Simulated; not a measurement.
# Ga2Se3 (Cc): G0W0 under other settings

A base run on Ga2Se3 (Cc), then changed inputs.

Program: an electronic-structure code. Level of theory: G0W0 on LDA, plane waves, PAW; PAW set soft_1. Results are calculated unless marked as measured.

Report form: the programs' logs are mostly left out.

## 1. The starting structure

It takes space group Cc (No. 9, monoclinic). Conventional cell: a = 6.660 Å, b = 11.650 Å, c = 6.660 Å, α = 90.00°, β = 108.12°, γ = 90.00°. Ga has 4 Se at 2.32 to 2.47 Å nearest. Ga has 4 Se at 2.34 to 2.48 Å nearest. Nearest to Se lie 3 Ga at 2.47 Å. Nearest to Se lie 3 Ga at 2.42 to 2.48 Å. Nearest to Se lie 2 Ga at 2.32 to 2.34 Å. Farther neighbours and most contacts between anions are not listed.

Coordinates:

```cif
data_structure
_symmetry_space_group_name_H-M 'Cc'
_symmetry_Int_Tables_number 9
_cell_length_a 6.6600
_cell_length_b 11.6500
_cell_length_c 6.6600
_cell_angle_alpha 90.000
_cell_angle_beta 108.120
_cell_angle_gamma 90.000
_cell_volume 491.12
loop_
_atom_site_label
_atom_site_type_symbol
_atom_site_symmetry_multiplicity
_atom_site_Wyckoff_symbol
_atom_site_fract_x
_atom_site_fract_y
_atom_site_fract_z
_atom_site_occupancy
Ga1 Ga 4 a 0.96990 0.75680 0.99670 1
Ga2 Ga 4 a 0.50000 0.92020 0.00000 1
Se1 Se 4 a 0.35890 0.74280 0.10730 1
Se2 Se 4 a 0.83220 0.58180 0.11160 1
Se3 Se 4 a 0.86880 0.92070 0.13680 1
```

The cell and positions come from the Crystallography Open Database and are kept as given unless a step says otherwise.

## 2. The base run: 2×2×2 mesh, 557 empty bands, screening to 100 eV, PAW set soft_1 files

G0W0 replaces the xc potential by the self-energy, built once from these orbitals. Only a window of levels is corrected, while the sums run over the empty bands that the input names. This step takes PAW set soft_1 files.

The input, input.yaml:

```yaml
crystal:
  lattice:
    - [3.33, -5.825, 0.0]
    - [3.33, 5.825, 0.0]
    - [-2.0713146338, 0.0, 6.3297121331]
  atoms:
    - { symbol: Ga, position: [0.2131, 0.7267, 0.9967] }
    - { symbol: Ga, position: [0.7267, 0.2131, 0.4967] }
    - { symbol: Ga, position: [0.5798, 0.4202, 0.0] }
    - { symbol: Ga, position: [0.4202, 0.5798, 0.5] }
    - { symbol: Se, position: [0.6161, 0.1017, 0.1073] }
    - { symbol: Se, position: [0.1017, 0.6161, 0.6073] }
    - { symbol: Se, position: [0.2504, 0.414, 0.1116] }
    - { symbol: Se, position: [0.414, 0.2504, 0.6116] }
    - { symbol: Se, position: [0.9481, 0.7895, 0.1368] }
    - { symbol: Se, position: [0.7895, 0.9481, 0.6368] }
kpoints:
  mp_grid: { grid: [2, 2, 2] }
hamiltonian:
  xc: lda
  pseudopotentials: { kind: paw, paw: { folder: soft_1 }, xc_functional: pbe }
scf:
  occupations: { method: fixed }
gw:
  n_empty_bands: 557
  ecut_chi: 100
  qp_bands: [v3, c3]
  qp_kpoints: band_edges
  screening: { model: contour_deformation }
```

Started as:

```
$ dft run input.yaml --threads 4 --pin off --max-ram 138240MiB --backend cuda --events-out ev --progress --plain --runs-dir out --devices 1 --max-vram 26GiB
```

It took 14 s on 1 × NVIDIA H100 80GB HBM3 (shared by 3 runs) with 4 threads of AMD EPYC 7R13 (Zen 3), shared host; peak memory 1.8 GiB.

This step gave:

```yaml
bands_summed: 631
rpa_eps_infinity_on_this_mesh_eigenvalues: 13.17, 15.16, 20.51
plane_waves_in_the_screening_matrix: 577
q_points_in_the_mesh: 8
g0w0_gap_on_the_mesh: 1.939 eV
k_of_the_valence_top: 0, 0, 0
k_of_the_conduction_bottom: 0, 0, 0
starting_gap_on_the_mesh: 0.9778 eV
z_at_the_valence_top: 0.7242
z_at_the_conduction_bottom: 0.7525
least_direct_g0w0_gap_on_the_computed_points: 1.939 eV
```

The gap on the mesh goes from 0.98 eV to 1.94 eV, a correction of +0.96 eV. Between the two edge states, bare exchange in place of the xc potential would open the gap by 6.86 eV, and correlation takes back 5.90 eV.

## 3. Variant: coarser q mesh

Changes to input.yaml since step 2:

```diff
@@ -29 +29,2 @@
   screening: { model: contour_deformation }
+  q_mesh: [1, 1, 1]
```

The job ended after 12 s (1 × NVIDIA H100 80GB HBM3 (shared by 3 runs) with 4 threads; peak memory 1.5 GiB).

Against the base:

```csv
setting,base,variant
q mesh,-,"[1, 1, 1]"
```

```csv
quantity,variant,base
starting gap on the mesh,0.978,0.978
G0W0 gap on the mesh,1.810,1.939
least direct G0W0 gap on the computed points,1.810,1.939
Z at the valence top,0.687,0.724
Z at the conduction bottom,0.705,0.753
```

## 4. Variant: larger pair-density box

Changes to input.yaml since step 3:

```diff
@@ -29,2 +29,2 @@
   screening: { model: contour_deformation }
-  q_mesh: [1, 1, 1]
+  ecutfock_ratio: 2
```

It took 14 s on 1 × NVIDIA H100 80GB HBM3 (shared by 3 runs) with 4 threads; peak memory 1.9 GiB; 24 s of CPU time.

The G0W0 gap on the mesh is 1.939 eV.

Against the base:

```csv
setting,base,variant
ecutfock ratio,-,2
```

```csv
quantity,variant,base
starting gap on the mesh,0.978,0.978
G0W0 gap on the mesh,1.939,1.939
least direct G0W0 gap on the computed points,1.939,1.939
Z at the valence top,0.724,0.724
Z at the conduction bottom,0.753,0.753
```

## 5. Results

```yaml
base: 1.94 eV, 14 s
coarser_q_mesh: 1.81 eV, 12 s
larger_pair_density_box: 1.94 eV, 14 s
```

**Reading.** Coarser q mesh: the gap moves by −0.13 eV; such settings are too crude to quote. Larger pair-density box: the gap moves by +0.00 eV. All runs here use a coarse mesh and modest cutoffs; they test settings and are not final values. The 2×2×2 mesh is coarse for this cell (its supercell is 13 Å along the shortest edge). The RPA ε∞ on it, from the LDA start, is 13.17, 15.16 and 20.51; such meshes misread the long-range screening, most where the gap is narrow. The many-body steps are scalar-relativistic: spin-orbit coupling is not in them.

[Paths, hosts, dates, memory and timing lines, banners, echoed tables and standing remarks are left out of the program output.]

[Logs are printed without paths, hosts, clocks, repeated set-up lines and the standing remarks that a program may print on its own settings, such as how far it seeks lower states.]

[Runs of the session that timed out or met a known fault of the program may be left out.]

[Cells called generated may have been cut or substituted from an entry of the Crystallography Open Database or the Materials Project.]

[Hosts, paths, dates, database ids (printed as entryN), source tags and the programs' standing remarks are cut or masked in the printed files.]
